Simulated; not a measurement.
An input for the program (GeS (Pnma)):

```yaml
crystal:
  lattice:
    - [10.481, 0.0, 0.0]
    - [0.0, 3.646, 0.0]
    - [0.0, 0.0, 4.299]
  atoms:
    - { symbol: Ge, position: [0.1221, 0.25, 0.1277] }
    - { symbol: Ge, position: [0.3779, 0.75, 0.6277] }
    - { symbol: Ge, position: [0.6221, 0.25, 0.3723] }
    - { symbol: Ge, position: [0.8779, 0.75, 0.8723] }
    - { symbol: S, position: [0.8495, 0.25, 0.5023] }
    - { symbol: S, position: [0.6505, 0.75, 0.0023] }
    - { symbol: S, position: [0.3495, 0.25, 0.9977] }
    - { symbol: S, position: [0.1505, 0.75, 0.4977] }
kpoints:
  mp_grid: { grid: [2, 4, 4] }
hamiltonian:
  xc:
    exchange: pbe
    correlation: pbe
    exx: { coeff: 0.75, omega: 0.2078 }
  pseudopotentials: { kind: paw, paw: { folder: soft_1 } }
scf:
  occupations: { method: fixed }
gw:
  n_empty_bands: 685
  ecut_chi: 150.0
  qp_bands: [v2, c2]
  qp_kpoints: band_edges
  screening: { model: contour_deformation }
```

```sh
dft run input.yaml --threads 3 --pin off --max-ram 92160MiB --backend cuda --events-out ev --progress --plain --runs-dir out --devices 1 --max-vram 13GiB
```

Question: Estimate wall time and host memory on 1 × NVIDIA H100 80GB HBM3 (shared by 6 runs) with 3 threads of AMD EPYC 7R13 (Zen 3), shared host.

It took 2.8 min; on shared hardware allow 85 s to 5.7 min. Peak host memory was 3.4 GiB. The sizes that set the cost: 3225 plane waves a state, 18 irreducible k points, 725 bands summed, 695 plane waves in the screening and 23 SCF cycles.

The screening grows as filled bands × empty bands × pairs of k points, times the square of the screening basis for the matrix.

[Paths, hosts, dates, memory and timing lines, banners, echoed tables and standing remarks are left out of the program output.]

[Logs are printed without paths, hosts, clocks, repeated set-up lines and the standing remarks that a program may print on its own settings, such as how far it seeks lower states.]

[Runs of the session that timed out or met a known fault of the program may be left out.]

[Cells called generated may have been cut or substituted from an entry of the Crystallography Open Database or the Materials Project.]

[Hosts, paths, dates, database ids (printed as entryN), source tags and the programs' standing remarks are cut or masked in the printed files.]
